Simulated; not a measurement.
# BP (F-43m): Fe_B, q = +1, part 2 of 2

Aim: the structure, spin and electronic states of Fe_B in BP (F-43m) with charge +1. The model is a cell of 54 host atoms with 1 B taken out and 1 Fe put in.

Plane-wave PAW DFT, r2SCAN; relaxation and single points of a defect supercell at fixed charge in a uniform background.

So far: The structure; Relaxation, r2SCAN.

**3. Single point**

Level of this step: plane-wave PAW DFT, r2SCAN; single point of a charged defect supercell on the structure relaxed with r2SCAN; PAW set soft_1.

This run also reports how far each state near the gap is spread, and the spin density at the nuclei.

File qp1_M2.point/input.yaml:

```yaml
crystal:
  checkpoint: "../qp1_M2.relax.run"
  host: checkpoint
total_charge: 1
basis:
  ecutwfc: 500
  xc_grid: 2
hamiltonian:
  xc: r2scan
  pseudopotentials: { kind: paw, paw: { folder: soft_1 } }
kpoints:
  mp_grid: { grid: [2, 2, 2], shift: [0.5, 0.5, 0.5] }
magnetization:
  spin_polarized: true
  initial_magnetization: 2
  spin_locking: { lock_magnetization: hard }
scf:
  occupations: { method: fixed }
  max_iter: 100
output:
  forces: true
  eigenvalues: true
  charged_corrections:
    epsilon: 9.31
    static_epsilon: 9.42
    defect_position: [0.666667, 0.333333, 0.666667]
  eigenstates: { localisation: true }
  populations: true
  efg: {}
  band_densities: [{ bands: [v1, v1] }, { bands: [c1, c1] }]
  write_density: true
  write_potential: true
  volumetric_format: npy
checkpoint:
  read: "../qp1_M2.relax.run"
  write: "../qp1_M2.point.run"
  compress: false
  write_wavefunctions: false
  write_every: 100000
```

Run with:

```console
$ dft run input.yaml --threads 4 --pin off --max-ram 7536MiB --backend cpu --events-out ev --progress --plain --runs-dir out
```

Numbers of over 12 decimals in the logs are rounded to 6 here.

Log:

```text
[...]
Warning: at least one further symmetry operation maps every atom of the structure, as the run holds it, onto an atom to within 2.17e-5 (fractional), and is not used: no operation is sought that the atoms, as the run holds them, miss by more than 2.00e-5, [...]
[...]
crystal.checkpoint: the structure is that of <dir>, a `relax` run, at its step 7: its result, under r2scan at a charge of 1 e; 54 atoms read, 1 with a starting moment; crystal.structure_sha256 for this input is
[...]
Crystal: 54 atoms, lattice volume = 630.129 Å³
Basis set: ecut = 500 eV, 16049 PW (Γ), exchange–correlation on 144×144×144 points (8 copies of the dense FFT grid, shifted against one another)
Bands: 169, of which v1, the nominal top of the filled ones, is band 114 counted from 1 (113 counted from 0)
Symmetry: 1 space group operations
[...]
k-points: 4 of 8 (time reversal used)
[...]
Stability of the state it starts from, as read at its close in the collinear treatment: not read, because the mixer in use, unlike msr1, does not test its closes by its own steps (another_mixer); its run was given moments
Starting moments: Σ|m| = 2 μB on 1 of 54 sites; this step starts from the density that it was given
[...]
SCF iter   1: F=—  HF=-29086.186929 eV  |F-HF|=—  |Δ(HF+E_count)|=         —  Δρ=2.56e-6 (↑1.93e-6 ↓2.56e-6)  dr2=4.44e-8  dr2_τ=4.72e-10  dr2_m=8.72e-10  M=2.000 μB ∫|m|=2.657 μB  β_m=1.20  ethr=6.22e-11  ⟨swp⟩=3.4  Hψ=3193  notcnv=0
[...]
SCF iter   2: F=-29086.186929 eV  HF=-29086.186929 eV  |F-HF|=4.81e-8  |Δ(HF+E_count)|=   3.06e-8  Δρ=2.24e-6 (↑1.62e-6 ↓2.24e-6)  dr2=3.18e-8  dr2_τ=3.11e-10  dr2_m=7.48e-10  M=2.000 μB ∫|m|=2.657 μB  ethr=1.95e-11  ⟨swp⟩=9.1  Hψ=6362  notcnv=0
SCF 1 converged in 2 iterations: F = -29086.186929 eV  dr2 = 3.18e-8
[...]
this state was not tested for a lower state beside it, because the mixer in use, unlike msr1, does not test its closes by its own steps (another_mixer; see scf.mixing.algorithm and scf.lower_state_search)
SCF converged after 2 iterations
Magnetization: 2.0000 μB (115.0000 up, 113.0000 down)
Absolute magnetization: 2.6637 μB (∫|ρ↑−ρ↓|, with the PAW one-centre terms)
[...]
Per-site moments (μB) at R_I (Å): [(-0.000244219, 0.808113), (-0.000499497, 0.809323), (-0.00019383, 0.808228), [... 51 left out ...]
Free energy (F): -29086.186929 eV
[...]
Internal energy: -29086.186929 eV  (E = F + TS)
E sigma→0 (E₀):  -29086.186929 eV
Fermi energy:    9.728288 (↑ 9.827521, ↓ 9.065375) eV
[...]
--- Forces (eV/Å), atoms counted from 1 ---
  atom   1  B     -0.00013694    -0.00010745     0.00011152
  atom   2  P     -0.00016307    -0.00004292    -0.00004257
  [... 6 atoms left out ...]
  atom   9  B     -0.00014019     0.00014249     0.00001504
  [... 12 atoms left out ...]
  atom  22  P     -0.00053348    -0.00120140    -0.00054340
  [... 1 atom left out ...]
  atom  24  P      0.00040541    -0.00018381    -0.00015368
  atom  25  B      0.00011022     0.00042900     0.00008476
  [... 2 atoms left out ...]
  atom  28  P     -0.00048422     0.00066266    -0.00056601
  atom  29  B      0.00022533     0.00045706     0.00047115
  [... 10 atoms left out ...]
  atom  40  P      0.00050321    -0.00027161     0.00013303
  atom  41  B      0.00010764     0.00000483     0.00009141
  [... 5 atoms left out ...]
  atom  47  Fe     0.00018563     0.00046082     0.00024237
  [... 5 atoms left out ...]
  atom  53  B      0.00055061    -0.00064134     0.00051572
  [... 1 atom left out ...]
  max |Σ_I F_I| component: 2.56e-3 eV/Å
--- PAW observables at the nuclei: V_zz in 10²¹ V/m², potentials from the cell's mean, atoms counted from 1 ---
  [... 16 lines on atoms farther from the defect left out ...]
  atom   9  B  V_zz =    +0.305692   η = 0.4560   by run symmetry: allowed
            electrostatic potential = -325.939948 V   contact ρ = 485.165090 e/Å³   contact ρ_s (e/Å³): all electrons +0.087687, valence +0.085831
  [... 24 lines on atoms farther from the defect left out ...]
  atom  22  P  V_zz =    +0.448612   η = 0.1657   by run symmetry: allowed
[...]
atom  24  P  V_zz =    -0.823394   η = 0.4336   by run symmetry: allowed
[...]
atom  25  B  V_zz =    +0.305730   η = 0.4559   by run symmetry: allowed
[...]
atom  28  P  V_zz =    +0.639353   η = 0.9603   by run symmetry: allowed
[...]
atom  29  B  V_zz =    -0.135001   η = 0.8579   by run symmetry: allowed
[...]
atom  40  P  V_zz =    -0.823828   η = 0.4339   by run symmetry: allowed
[...]
atom  41  B  V_zz =    +0.272733   η = 0.7744   by run symmetry: allowed
[...]
atom  47  Fe V_zz =   +10.930179   η = 0.1593   by run symmetry: allowed
[...]
atom  53  B  V_zz =    +0.317900   η = 0.5736   by run symmetry: allowed
[...]
--- Charged-cell corrections in eV (Makov–Payne, q = +1.000 e, ε = 9.310 of the electrons, 9.420 with the ions) ---
[...]
E_corr1          = +0.260537  (monopole, q²α_M/2εL)
  F Makov-Payne    = n/a  (the rows are of the electrons' constant alone; dft place-levels tells what screens the charge)
[...]
--- Band table (eV; the first three rows and the last of 8) ---
[...]
[... further k-points left out ...]
--- Löwdin populations: 54 sites ---
  site symbol       q [e]    m [muB]
     0      B      3.6260    -0.0004
     1      P      4.2645     0.0015
  [... 6 atoms left out ...]
     8      B      3.6249     0.0175
  [... 12 atoms left out ...]
    21      P      4.4895    -0.0408
  [... 1 atom left out ...]
    23      P      4.5111    -0.0168
    24      B      3.6249     0.0175
  [... 2 atoms left out ...]
    27      P      4.5092    -0.0200
    28      B      3.6363    -0.0003
  [... 10 atoms left out ...]
    39      P      4.5111    -0.0168
    40      B      3.6235     0.0216
  [... 5 atoms left out ...]
    46     Fe     15.4004     2.0621
  [... 5 atoms left out ...]
    52      B      3.6244     0.0190
  [... 1 atom left out ...]
  spilling = 0.008378 (of n_electrons = 228.000000)
--- Band densities, each state counted as filled ---
  window                                       electrons  max residual (eV)  cut levels
  bands: [v1, v1]                    1.000000 + 1.000000             8.9e-5           1
  bands: [c1, c1]                    1.000000 + 1.000000             8.1e-5           0
```

Elapsed: 1.8 min, on 4 threads of Arm Neoverse N1, shared host; peak memory 3.1 GiB; 7 min of CPU time.

From eigenstates.tsv, first k-point; energies on the run's zero. The participation number counts the atoms that a state is spread over, of 54; bands count from 0.

```tsv
spin	band	energy (eV)	occupation	participation	largest share on	share
down	107	8.170	1.00	43.2	Fe47	0.08
down	108	8.232	1.00	44.3	Fe47	0.07
down	109	8.364	1.00	44.9	Fe47	0.07
down	110	8.808	1.00	2.1	Fe47	0.69
down	111	8.994	1.00	43.6	Fe47	0.06
down	112	9.046	1.00	44.3	Fe47	0.06
down	113	9.629	0.00	2.0	Fe47	0.70
down	114	10.596	0.00	5.3	Fe47	0.40
down	115	11.051	0.00	5.9	Fe47	0.37
down	116	11.301	0.00	7.9	Fe47	0.33
down	117	11.426	0.00	51.8	P2	0.03
up	109	8.164	1.00	47.8	B53	0.03
up	110	8.185	1.00	40.7	Fe47	0.07
up	111	8.246	1.00	44.0	P48	0.04
up	112	8.893	1.00	42.8	Fe47	0.04
up	113	8.894	1.00	42.3	Fe47	0.05
up	114	9.828	1.00	7.6	Fe47	0.29
up	115	10.380	0.00	9.3	Fe47	0.24
up	116	10.427	0.00	9.3	Fe47	0.24
up	117	11.388	0.00	52.1	P16	0.02
up	118	11.396	0.00	52.5	P14	0.03
up	119	11.409	0.00	51.8	P2	0.03
```

Under r2SCAN at the first k-point of a 2×2×2 shifted mesh, the highest filled state is spin up, spread over 8 of 54 atoms, and the lowest empty one, 0.20 eV below it, is spin down, spread over 2 of 54 atoms.

Löwdin populations of the atoms near the centre, and their excess over far atoms of the same element, which can also hold differences between inequivalent host sites (the log counts sites from 0):

```tsv
atom	distance from the centre (Å)	electrons	excess
Fe47	0.02	15.400	-
P22	2.13	4.489	0.217
P24	2.14	4.511	0.239
P28	2.14	4.509	0.237
P40	2.15	4.511	0.239
B41	3.22	3.623	-0.002
B25	3.22	3.625	-0.001
B53	3.22	3.624	-0.002
```

The largest moments in the atoms' spheres: Fe47 1.84, P22 -0.02, P28 -0.02, P24 -0.02, P40 -0.02, B41 0.01 μB.

Contact couplings A = (2/3) μ0 ge μB gN μN ρs / (2S h), for each element's most abundant magnetic isotope:

```tsv
atom	isotope	distance from the centre (Å)	contact spin density (e/Å³)	A (MHz)
P2	31P	4.94	0.295	39.6
P16	31P	4.94	0.258	34.6
P32	31P	4.94	0.258	34.6
P22	31P	2.13	-0.209	-28.0
P28	31P	2.14	-0.173	-23.2
P34	31P	4.94	0.171	22.9
P40	31P	2.15	-0.159	-21.3
P24	31P	2.14	-0.159	-21.3
P4	31P	4.94	0.138	18.5
P20	31P	4.94	0.138	18.5
```

Spin density in the ac plane at fractional y = 0.333, through the centre, with atoms of B and Fe within 0.45 Å of it.

Ten even steps from '0' (0.0 e/Å³) to '9' (3.1 e/Å³), each cell a mean:
```
000000000000000000000000000
000000000000000000000000000
000000000000000000000000000
000000000000000000000000000
000000000000000000000000000
000000000000000000000000000
000000000000000024310000000
000000000000000017940000000
000000000000000004751000000
000000000000000000111000000
000000000000000000000000000
000000000000000000000000000
000000000000000000000000000
000000000000000000000000000
000000000000000000000000000
000000000000000000000000000
000000000000000000000000000
000000000000000000000000000
000000000000000000000000000
000000000000000000000000000
000000000000000000000000000
000000000000000000000000000
000000000000000000000000000
000000000000000000000000000
```
Columns run along a (9.6 Å), rows up along c (9.6 Å). Atoms in or near the plane, at fractional coordinates: B at (0.00, 0.00), B at (0.00, 0.33), B at (0.00, 0.67), B at (0.33, 0.00), B at (0.33, 0.33), B at (0.33, 0.67), B at (0.67, 0.00), B at (0.67, 0.33), Fe at (0.67, 0.67).

Electrostatic potential energy in the ac plane at fractional y = 0.333, through the centre, with atoms of B and Fe within 0.45 Å of it. With pseudopotentials it is smooth inside the atoms' cores, unlike the true potential.

Ten even steps from '_' (-33 eV) to '@' (12 eV), each cell a mean:
```
__..**%%########::__..**%%##**####--__..++%%########::
++++##%%**--==####++++##%%**--==####**++##%%**--==####
%%%%@@%%##--::==##%%%%@@@@##++==**%%@@@@@@%%##--::==##
@@@@@@@@%%**====##@@@@@@@@@@%%**##%%@@@@@@@@%%**====##
@@@@@@@@@@@@%%##%%@@@@@@@@@@@@%%%%%%@@@@@@@@@@@@%%##%%
%%@@@@@@@@@@%%####%%@@@@@@@@@@##====**%%@@@@@@@@%%####
--##@@@@@@@@%%==..--##@@@@@@@@++______--%%@@@@@@%%==..
__::##@@@@@@%%--____--%%@@@@@@**________==%%@@@@%%++__
__..++%%######**::__..**%%%%%%%%==______::##%%%%%%##--
++++##%%**--==**##++++####**++**##++::..--####**++**##
%%%%%%%%##--::==##%%%%%%%%**----**%%######%%%%**--==##
%%@@@@@@%%**====##@@@@@@@@%%++==++%%@@@@@@@@@@##++==**
%%@@@@@@@@@@####%%@@@@@@@@@@%%####%%@@@@@@@@@@@@%%####
%%@@@@@@@@@@%%####%%@@@@@@@@@@%%####%%@@@@@@@@@@%%####
==##@@@@@@@@%%==::--##@@@@@@@@%%==::==##@@@@@@@@%%==::
__--##@@@@@@%%==____::%%@@@@@@%%==____--##@@@@@@%%==__
__..**%%########::__..**%%########::__..**%%########::
++==**%%**--==**##++==##%%**--==####++==**%%**--==**##
%%%%%%%%##--::==##%%%%@@%%##--::==##%%%%%%%%##--::==##
@@@@@@@@%%**====##@@@@@@@@%%**====##@@@@@@@@%%**====##
@@@@@@@@@@@@%%##%%@@@@@@@@@@@@%%##%%@@@@@@@@@@@@%%##%%
%%@@@@@@@@@@%%####%%@@@@@@@@@@%%####%%@@@@@@@@@@%%####
--##@@@@@@@@%%==..--##@@@@@@@@%%==..--##@@@@@@@@%%==..
__::##@@@@@@%%--____::%%%%%%%%%%==____::##@@@@@@%%==__
```
Columns run along a (9.6 Å; values clipped at the 3rd and 97th percentile), rows up along c (9.6 Å). Atoms in or near the plane, at fractional coordinates: B at (0.00, 0.00), B at (0.00, 0.33), B at (0.00, 0.67), B at (0.33, 0.00), B at (0.33, 0.33), B at (0.33, 0.67), B at (0.67, 0.00), B at (0.67, 0.33), Fe at (0.67, 0.67).

Valence density in the ac plane at fractional y = 0.333, through the centre, with atoms of B and Fe within 0.45 Å of it. It is the smooth field of the valence electrons, not physical close to the nuclei.

Ten steps, logarithmic in the rise over the least value, from '0' (0 e/Å³) to '9' (24 e/Å³), each cell a mean:
```
222222222222222222222222222
222222222222222222222222222
111122222111122222111122222
100012222100012221100012222
100001222100001222100001222
210001222200000234310000122
211000122210001268741000122
222111222222111269983111122
222222222222222247985222222
222222222222222223564222222
211122222111222222221122222
100012222100112222100012222
100001222100001222100001222
210000222210001222100000122
211000122211001122211000122
222111222222111122222111122
222222222222222222222222222
222222222222222222222222222
111222222111122222111222222
100012222100012222100012222
100001222100001222100001222
210001222210001122210001122
211000122211001122211000122
222111222222111222222111122
```
Columns run along a (9.6 Å), rows up along c (9.6 Å). Atoms in or near the plane, at fractional coordinates: B at (0.00, 0.00), B at (0.00, 0.33), B at (0.00, 0.67), B at (0.33, 0.00), B at (0.33, 0.33), B at (0.33, 0.67), B at (0.67, 0.00), B at (0.67, 0.33), Fe at (0.67, 0.67).

From the caveats of place-levels on the r2SCAN run of this state at a 2×2×2 shifted mesh, each cut to its opening words:

- charge +1 (2 μB): its alignment with the host at atomic sites is doubtful: the mean over the far sites moves by -0.1106 eV from their farther parts to their nearer, more than [...]
- charge +1 (2 μB): its moments are held at its close (magnetization.spin_locking), by a field of 0.099 eV a Bohr magneton, and its energy and levels are of the state that this [...]
- charge +1 (2 μB): flagged: stability check not made

**4. Summary of results**

```yaml
charge: +1
total_moment: 2.00 μB, locked in the input
energy_over_the_lowest_state_of_this_charge_uncorrected: 0.64 eV
energy_gained_in_the_first_finished_relaxation_of_this_state_as_set_up: 2.84 eV, from the randomly displaced start
largest_displacement_from_the_ideal_sites: 0.18 Å
neighbours_of_fe47: P 2.14, P 2.14, P 2.14, P 2.14, B 3.21, B 3.22, B 3.22, B 3.23, B 3.23, B 3.23, B 3.24, B 3.24, B 3.24, B 3.24 Å
correction_by_place_levels_image_charge_and_alignment_r2scan: 0.39 eV
move_of_fe47_off_its_site: 0.02 Å
highest_filled_state_at_the_first_k_point: spin up, spread over 8 of 54 atoms
lowest_empty_state_at_the_first_k_point: 0.20 eV below it, spin down, spread over 2 of 54 atoms
largest_moment_in_an_atom_s_sphere: 1.84 μB on Fe47
largest_contact_hyperfine_coupling: 40 MHz (31P, P2)
```

At charge +1 the cell relaxes by 2.84 eV from its start (a figure that depends in part on that start) in its first finished relaxation; after the last one (r2SCAN) atoms stand up to 0.18 Å from the ideal sites; at the first k-point the highest filled state is spread over 8 of 54 atoms and the lowest empty one lies 0.20 eV below it. place-levels (r2SCAN) holds charge +1 at 0 μB (lowest), 2 μB (0.64 eV over the lowest) and 4 μB (1.15 eV over the lowest), and puts (+1/0) at 0.36 eV above the valence top, with a gap of 1.41 eV. Another run of this charge, with another spin or start, lies 0.64 eV lower under r2SCAN at a 2×2×2 shifted mesh, so this is not the ground state. The energy fell by 2.836 eV from the randomly displaced start; against the sites as typed, P28 ends farthest off, by 0.18 Å, once the mean shift is taken out. What this leaves open: r2SCAN makes the gap too small and tends to spread out bound carriers.

[Logs are printed without paths, hosts, clocks, repeated set-up lines and the standing remarks that a program may print on its own settings, such as how far it seeks lower states.]

[Hosts, paths, dates, database ids (printed as entryN), source tags and the programs' standing remarks are cut or masked in the printed files.]

[A defect's name tells the site on which it was built; relaxed atoms can leave that site.]

[For some hosts the program warned that the k-mesh of the response run may be too coarse for force constants and the static dielectric constant; such warnings are not shown here.]
